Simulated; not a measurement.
**CsCl (148 atoms) in the fluid state**

Aim: follow CsCl (148 atoms) in the fluid state with forces from DFT, and read its local order and motion.

Program: an electronic-structure code. Level of theory: Kohn-Sham DFT, PBE+D3(BJ), PAW (set soft_2), plane waves. Results are calculated unless marked as measured.

**1. The structure**

The cell holds 148 atoms: 74 Cs and 74 Cl. Cell: a = 19.782 Å, b = 19.782 Å, c = 19.782 Å, α = 90.0°, β = 90.0°, γ = 90.0°. 148 atoms (74 Cs, 74 Cl) placed at random at 2.67 g/cm³, melted at 1800 K for 10 ps at fixed volume with the Lennard-Jones and Coulomb ion parameters for SPC/E (Joung and Cheatham, J. Phys. Chem. B 112, 9020 (2008)), full charges. Snapshot at the end of a hold of 20 ps at 1030 K and fixed volume. The density is the measured one of the melt at 1030 K (2.6723 g/cm³).

Before any run, some limits are plain. Only the Γ point is sampled, in a cell whose shortest periodic width is 20 Å. Spin–orbit coupling is left out, which matters for the levels of the heavy elements.

**2. Single point at the start**

A single point comes first, to see the forces before anything moves.

input.yaml

```yaml
crystal:
  lattice:
    - [19.7822, 0.0, 0.0]
    - [0.0, 19.7822, 0.0]
    - [0.0, 0.0, 19.7822]
  atoms:
    - { symbol: Cs, position: [0.25157, 0.0129, 0.90043] }
    - { symbol: Cs, position: [0.48041, 0.48895, 0.00222] }
    - { symbol: Cs, position: [0.13619, 0.56514, 0.28996] }
    - { symbol: Cs, position: [0.04312, 0.71372, 0.94526] }
    - { symbol: Cs, position: [0.91247, 0.51329, 0.86233] }
    - { symbol: Cs, position: [0.55454, 0.07593, 0.21148] }
    - { symbol: Cs, position: [0.9094, 0.77511, 0.18696] }
    - { symbol: Cs, position: [0.39467, 0.78657, 0.10121] }
    - { symbol: Cs, position: [0.54693, 0.40096, 0.56867] }
    - { symbol: Cs, position: [0.11923, 0.515, 0.57396] }
    - { symbol: Cs, position: [0.17172, 0.19765, 0.59271] }
    - { symbol: Cs, position: [0.5593, 0.57643, 0.37128] }
    - { symbol: Cs, position: [0.53654, 0.27289, 0.35336] }
    - { symbol: Cs, position: [0.1346, 0.49036, 0.86434] }
    - { symbol: Cs, position: [0.15085, 0.88561, 0.72825] }
    - { symbol: Cs, position: [0.87536, 0.50835, 0.28242] }
    - { symbol: Cs, position: [0.36435, 0.15669, 0.32164] }
    - { symbol: Cs, position: [0.65717, 0.64745, 0.93169] }
    - { symbol: Cs, position: [0.2234, 0.71104, 0.76932] }
    - { symbol: Cs, position: [0.14531, 0.81713, 0.47937] }
    - { symbol: Cs, position: [0.6527, 0.60776, 0.12651] }
    - { symbol: Cs, position: [0.86026, 0.30488, 0.28874] }
    - { symbol: Cs, position: [0.48418, 0.74764, 0.85222] }
    - { symbol: Cs, position: [0.72659, 0.07235, 0.32019] }
    - { symbol: Cs, position: [0.37348, 0.89696, 0.69326] }
    - { symbol: Cs, position: [0.3534, 0.58966, 0.83316] }
    - { symbol: Cs, position: [0.80232, 0.07444, 0.76596] }
    - { symbol: Cs, position: [0.05838, 0.16426, 0.82927] }
    - { symbol: Cs, position: [0.501, 0.55645, 0.68036] }
    - { symbol: Cs, position: [0.37627, 0.29534, 0.53269] }
    - { symbol: Cs, position: [0.355, 0.65693, 0.28232] }
    - { symbol: Cs, position: [0.31372, 0.93017, 0.31918] }
    [... 110 atom lines left out ...]
    - { symbol: Cl, position: [0.79753, 0.30977, 0.56338] }
    - { symbol: Cl, position: [0.33694, 0.44566, 0.92216] }
    - { symbol: Cl, position: [0.44299, 0.23072, 0.65262] }
    - { symbol: Cl, position: [0.4723, 0.19749, 0.2157] }
    - { symbol: Cl, position: [0.79191, 0.90619, 0.71796] }
    - { symbol: Cl, position: [0.70946, 0.55428, 0.63238] }
kpoints:
  mp_grid: { grid: [1, 1, 1] }
hamiltonian:
  xc: pbe
  dispersion: d3bj
scf:
  occupations: { method: fermi_dirac, width: 0.089 }
output:
  forces: true
```

The run is started by

```
$ dft run input.yaml --threads 32 --pin off --max-ram 143360MiB --backend cuda --events-out ev --progress --plain --runs-dir out
```

Numbers of over 12 decimals in the logs are rounded to 6 here.

Log:

```text
Engine: dft, aarch64-unknown-linux-gnu
Pseudopotentials: kind: paw
Pseudopotential: Cs, paw, valence charge 9, recommended cutoff 420 eV (normal), Cs.paw
Pseudopotential: Cl, paw, valence charge 7, recommended cutoff 420 eV (normal), Cl.paw
[... 5 lines on functional and potentials left out ...]
device memory: the entry about to start is reckoned to put 17.1 GiB on a device that reports 182.5 GiB free
GPU FFT provider: cuFFT
GPU libraries: cuBLAS 13.8.1, cuFFT 12.4.0, cuSOLVER 12.3.2
GPU matrix products: emulated (plane waves: as basis.precision tells), large ones in fixed point in workspaces of 1.00 GiB
Crystal: 148 atoms, lattice volume = 7741.476 Å³
Basis set: ecut = 420 eV, 151203 PW (Γ), exchange–correlation on 270×270×270 points (8 copies of the dense FFT grid, shifted against one another)
Bands: 740, of which v1, the nominal top of the filled ones, is band 592 counted from 1 (591 counted from 0)
Symmetry: 1 space group operations
Space group: P1 (ITA 1), of the structure as read, at distance tolerance 2.0e-4 Å
k-points: 1
[... 5 lines on functional and potentials left out ...]
Initial density: superposition of atomic densities (neutral atoms: chi_scale 0, normalization atom), corrected by the library's trained network
Initial wavefunctions: pseudopotential atomic-orbital guess
GPU buffer pool allocated for 2460375 grid points (all kernels)
GPU transforms: local potential and band sums: pruned to the plane-wave sphere, on 135×135×135
Functional: x = pbe(κ = 0.804, μ = 0.219515), c = pbe(β = 0.066725)
SCF iter   1: F=—  HF=-499799.204122 eV  |F-HF|=—  |Δ(HF+E_count)|=         —  Δρ=8.89e-4  dr2=2.52e-1  ethr=1.77e-3  ⟨swp⟩=10.0  Hψ=4755  notcnv=0
preconditioner: auto → Resta (q_TF=auto, 1.995 Å⁻¹)  ε∞=2.7  [insulator: Δε(μ)=3.312 eV  Ē_g=10.572 eV  σ=0.089 eV  W_gap=1.00  n_scr=1020 (ndim 8)  ℏωp=13.6 eV  f_vac=0.252  D(μ)=0.00/eV (n_scr^D=0)  ε∞_Penn≈2.7]
SCF iter   2: F=—  HF=-499799.156841 eV  |F-HF|=—  |Δ(HF+E_count)|=   4.73e-2  Δρ=3.89e-4  dr2=5.26e-2  ethr=2.13e-5  ⟨swp⟩=2.0  Hψ=1174  notcnv=0  defer=1
SCF iter   3: F=—  HF=-499799.147202 eV  |F-HF|=—  |Δ(HF+E_count)|=   9.64e-3  Δρ=1.38e-4  dr2=6.31e-3  ethr=4.44e-6  ⟨swp⟩=2.0  Hψ=1069  notcnv=0
automatic band count: iteration 3 solves 686 bands in place of 740: the levels show a gap, and the empty bands left out lie too high to hold charge; the band table lists the bands solved (type scf.n_extra_bands for more)
SCF iter   4: F=—  HF=-499799.149278 eV  |F-HF|=—  |Δ(HF+E_count)|=   2.08e-3  Δρ=4.73e-5  dr2=3.83e-4  ethr=5.33e-7  ⟨swp⟩=2.0  Hψ=1207  notcnv=0
SCF iter   5: F=—  HF=-499799.150354 eV  |F-HF|=—  |Δ(HF+E_count)|=   1.08e-3  Δρ=1.48e-5  dr2=3.37e-5  ethr=3.23e-8  ⟨swp⟩=2.0  Hψ=1163  notcnv=0  defer=71
SCF iter   6: F=—  HF=-499799.150358 eV  |F-HF|=—  |Δ(HF+E_count)|=   4.13e-6  Δρ=4.30e-6  dr2=3.02e-6  ethr=2.85e-9  ⟨swp⟩=2.0  Hψ=1130  notcnv=0  defer=71
SCF iter   7: F=-499799.150358 eV  HF=-499799.150358 eV  |F-HF|=9.48e-8  |Δ(HF+E_count)|=   5.05e-8  Δρ=1.36e-6  dr2=2.93e-7  ethr=8.45e-11  ⟨swp⟩=4.0  Hψ=2462  notcnv=0
SCF 1 converged in 7 iterations: F = -499799.150358 eV  dr2 = 2.93e-7
  greatest PAW one-centre occupation: 0.926 electrons in one spin orbital (limit 2), on the Cs atom at site 16 (counted from 0), in its partial waves of l = 0
SCF converged after 7 iterations
Free energy (F): -499799.150358 eV
Harris-Foulkes:  -499799.150358 eV  (|F-HF|=9.48e-8)
Internal energy: -499799.150358 eV  (E = F + TS)
E sigma→0 (E₀):  -499799.150358 eV
Entropy (-TS):   -0.000000 eV (-0.000 meV/atom)
Fermi energy:    2.515313 eV
--- Per-component energies (eV) ---
  E_band       = -7396.699072
  E_kinetic    = 22573.325279
  E_local      = -57901.473918  (includes V_loc(G=0)·N_el)
  E_nonlocal   = 4339.285644
  E_hartree    = 21700.342950
  E_xc         = -20920.197959
  E_vxc        = -18506.574635  (∫ρ·V_xc dr)
  E_paw        = -423725.917567  (= ΣΔE_a)
  E_vpaw       = -1301.974732  (= ΣTr[D̂ρ^β])
  E_aug_tail   = 0.006541  (compensation charges beyond the density's cutoff)
  E_ewald      = -45844.300378
  E_disp       = -20.220949  (pairwise vdW)
  E_smearing   = -0.000000  (= −TS)
  E_closure    = -0.000000  (closes the sum)
  Σ components = -499799.150358   (vs F -499799.150358, Δ=0.00e0)
--- Forces (eV/Å), atoms counted from 1 ---
[... 148 lines of forces left out ...]
  max |Σ_I F_I| component: 1.27e-4 eV/Å
```

It took 2.5 s on 1 × NVIDIA GB200 with 32 threads of Arm Neoverse V2, shared host; peak memory 1.8 GiB; 8 s of CPU time.

In the SCF lines HF is the Harris–Foulkes energy and dr2 the Hartree energy of the density residual, in eV; the loop may stop once dr2 is under the threshold and the program's other checks hold. Hψ counts applications of the Hamiltonian.

That memory is the host's; the program planned up to 17.1 GiB on the GPU. Forces of this run were stored rounded, and per-atom blocks of the log weren't kept.

Read from the output:

```yaml
free_energy: -499799.1504 eV
free_energy_per_atom: -3377.0213 eV/atom
scf_cycles: 7
r_m_s_force_component: 0.4279 eV/Å
longest_force: 1.852 eV/Å
fermi_energy: 2.515 eV
```

The r.m.s. force component of 0.43 eV/Å sets the starting point.

Length of the force by element:

```csv
element,coordination,atoms,mean length of the force (eV/Å),spread,least,most
Cl,all,74,0.641,0.371,0.0809,1.85
Cs,all,74,0.643,0.370,0.0806,1.65
```

**3. Brought to 1030 K**

A Langevin thermostat brings the cell to the temperature of interest.

Changes to input.yaml since step 2:

```diff
@@ -16 +16,8 @@
   forces: true
+md:
+  timestep: 2
+  n_steps: 180
+  ensemble: nvt_langevin
+  temperature: 1030
+  initial_velocities: maxwell_boltzmann
+  seed: 949
```

Log:

```text
Warning: md: disabling space-group detection — thermal motion breaks the input geometry's symmetry, so no spatial operation reduces the k-mesh or symmetrises the density; time reversal is kept, so that k and −k are solved as one point where they differ and the mesh holds both, and exact exchange and, on two spinor components, a DFT+U term hold to it where the run has them: [...]
[...]
Crystal: 148 atoms, lattice volume = 7741.476 Å³
Basis set: ecut = 420 eV, 151203 PW (Γ), exchange–correlation on 270×270×270 points (8 copies of the dense FFT grid, shifted against one another)
Bands: 740, of which v1, the nominal top of the filled ones, is band 592 counted from 1 (591 counted from 0)
Symmetry: 1 space group operations
k-points: 1
[...]
SCF iter   1: F=—  HF=-499799.204438 eV  |F-HF|=—  |Δ(HF+E_count)|=         —  Δρ=8.89e-4  dr2=2.52e-1  ethr=1.77e-3  ⟨swp⟩=10.0  Hψ=4755  notcnv=0
[...]
SCF iter   2: F=—  HF=-499799.156817 eV  |F-HF|=—  |Δ(HF+E_count)|=   4.76e-2  Δρ=3.89e-4  dr2=5.26e-2  ethr=2.13e-5  ⟨swp⟩=2.0  Hψ=1174  notcnv=0  defer=1
[...]
SCF iter   8: F=-499799.150358 eV  HF=-499799.150358 eV  |F-HF|=1.10e-8  |Δ(HF+E_count)|=   1.97e-8  Δρ=3.87e-7  dr2=2.36e-8  ethr=8.45e-12  ⟨swp⟩=4.0  Hψ=2408  notcnv=0
SCF 1 converged in 8 iterations: F = -499799.150358 eV  dr2 = 2.36e-8
[...]
md step     0: t =     0.00 fs  T =  1023.0 K  F+E_penalty+E_count = -499799.15035818 eV  E_kin = 19.571256 eV  (8 SCF iters)
[... from here on, the SCF cycles and remarks between the steps are left out ...]
md step     1: t =     2.00 fs  T =  1007.7 K  F+E_penalty+E_count = -499799.24100169 eV  E_kin = 19.277124 eV  (6 SCF iters)
md step    14: t =    28.00 fs  T =  1006.5 K  F+E_penalty+E_count = -499800.65074285 eV  E_kin = 19.254522 eV  (5 SCF iters)
md step    28: t =    56.00 fs  T =  1039.0 K  F+E_penalty+E_count = -499801.30656970 eV  E_kin = 19.877127 eV  (5 SCF iters)
md step    42: t =    84.00 fs  T =   986.2 K  F+E_penalty+E_count = -499800.43333190 eV  E_kin = 18.866585 eV  (5 SCF iters)
md step    56: t =   112.00 fs  T =   919.7 K  F+E_penalty+E_count = -499800.74770884 eV  E_kin = 17.594631 eV  (5 SCF iters)
md step    70: t =   140.00 fs  T =  1164.8 K  F+E_penalty+E_count = -499801.34180406 eV  E_kin = 22.283651 eV  (6 SCF iters)
md step    84: t =   168.00 fs  T =   959.4 K  F+E_penalty+E_count = -499799.19152586 eV  E_kin = 18.353210 eV  (5 SCF iters)
md step    98: t =   196.00 fs  T =  1064.2 K  F+E_penalty+E_count = -499798.54992259 eV  E_kin = 20.359383 eV  (5 SCF iters)
md step   112: t =   224.00 fs  T =  1104.3 K  F+E_penalty+E_count = -499799.83662512 eV  E_kin = 21.125181 eV  (5 SCF iters)
md step   126: t =   252.00 fs  T =  1049.0 K  F+E_penalty+E_count = -499799.97971789 eV  E_kin = 20.067152 eV  (5 SCF iters)
md step   140: t =   280.00 fs  T =  1130.1 K  F+E_penalty+E_count = -499799.68203554 eV  E_kin = 21.619251 eV  (6 SCF iters)
md step   154: t =   308.00 fs  T =   969.3 K  F+E_penalty+E_count = -499798.36592557 eV  E_kin = 18.543964 eV  (5 SCF iters)
md step   168: t =   336.00 fs  T =   916.3 K  F+E_penalty+E_count = -499797.78100656 eV  E_kin = 17.528349 eV  (5 SCF iters)
md step   170: t =   340.00 fs  T =   913.5 K  F+E_penalty+E_count = -499797.73405464 eV  E_kin = 17.474874 eV  (6 SCF iters)
md step   172: t =   344.00 fs  T =   905.1 K  F+E_penalty+E_count = -499797.71211400 eV  E_kin = 17.315681 eV  (5 SCF iters)
md step   174: t =   348.00 fs  T =   917.1 K  F+E_penalty+E_count = -499797.75707051 eV  E_kin = 17.543875 eV  (5 SCF iters)
md step   176: t =   352.00 fs  T =   904.0 K  F+E_penalty+E_count = -499797.83130704 eV  E_kin = 17.294227 eV  (5 SCF iters)
md step   178: t =   356.00 fs  T =   860.0 K  F+E_penalty+E_count = -499797.94140687 eV  E_kin = 16.452762 eV  (5 SCF iters)
md step   179: t =   358.00 fs  T =   849.0 K  F+E_penalty+E_count = -499798.01624156 eV  E_kin = 16.241883 eV  (5 SCF iters)
md step   180: t =   360.00 fs  T =   847.8 K  F+E_penalty+E_count = -499798.09497614 eV  E_kin = 16.218707 eV  (6 SCF iters)
SCF converged after 6 iterations
Free energy (F): -499798.094976 eV
[...]
Internal energy: -499798.094974 eV  (E = F + TS)
E sigma→0 (E₀):  -499798.094975 eV
Entropy (-TS):   -0.000002 eV (-0.000 meV/atom)
Fermi energy:    2.577076 eV
[...]
--- Forces (eV/Å), atoms counted from 1 ---
[... 148 lines of forces left out ...]
  max |Σ_I F_I| component: 4.93e-5 eV/Å
--- MD trajectory: 180 steps, t = 0.0 → 360.0 fs ---
  final state: T = 847.8 K   F+E_penalty+E_count = -499798.09497614 eV   E_kin = 16.218707 eV
```

Elapsed: 3 min, on 1 × NVIDIA GB200 with 32 threads; peak memory 2 GiB.

That memory is the host's.

The program notes that it switched symmetry off.

The trajectory, sampled:

```csv
time (fs),T (K),potential (meV/atom)
0.0,1023,0.0
24.0,1030,-8.3
48.0,1048,-14.9
72.0,1020,-10.9
96.0,956,-8.9
120.0,1008,-13.1
144.0,1150,-13.5
168.0,959,-0.3
192.0,1027,4.3
216.0,1106,-2.6
240.0,1111,-5.8
264.0,1053,-5.5
288.0,1092,-0.8
312.0,924,6.2
336.0,916,9.3
360.0,848,7.1
```

Mean square displacement from the first frame to the last: Cs 0.57 Å², Cl 1.2 Å².

Table of mean square displacement by time lag:

| time lag (fs) | Cl (Å²) | Cs (Å²) |
| --- | --- | --- |
| 2.0 | 2.9e-4 | 7.3e-5 |
| 8.0 | 0.00463 | 0.00114 |
| 16.0 | 0.0180 | 0.00443 |
| 24.0 | 0.0391 | 0.00969 |
| 30.0 | 0.0595 | 0.0148 |
| 38.0 | 0.0915 | 0.0230 |
| 46.0 | 0.128 | 0.0327 |
| 52.0 | 0.158 | 0.0408 |
| 60.0 | 0.199 | 0.0525 |
| 68.0 | 0.242 | 0.0652 |
| 76.0 | 0.286 | 0.0787 |
| 82.0 | 0.318 | 0.0892 |
| 90.0 | 0.360 | 0.104 |
| 98.0 | 0.400 | 0.119 |
| 104.0 | 0.430 | 0.130 |
| 112.0 | 0.467 | 0.146 |
| 120.0 | 0.502 | 0.161 |
| 128.0 | 0.536 | 0.177 |
| 134.0 | 0.560 | 0.189 |
| 142.0 | 0.590 | 0.205 |
| 150.0 | 0.618 | 0.221 |
| 156.0 | 0.638 | 0.233 |
| 164.0 | 0.663 | 0.248 |
| 172.0 | 0.686 | 0.264 |
| 180.0 | 0.708 | 0.278 |

Over the second half of 360 fs the temperature averages 1027 K, falling from about 1063 to 910 K (means over the first and last quarter of that half). From first frame to last Cl has the largest mean square displacement, 1.2 Å² at the end; the farthest move is 2.41 Å. The run spans 0.36 ps, too short for its means to be equilibrium values.

[end of part 1 of 3]

[Logs are printed without paths, hosts, clocks, repeated set-up lines and the standing remarks that a program may print on its own settings, such as how far it seeks lower states.]

[Hosts, paths, dates, database ids (printed as entryN), source tags and the programs' standing remarks are cut or masked in the printed files.]
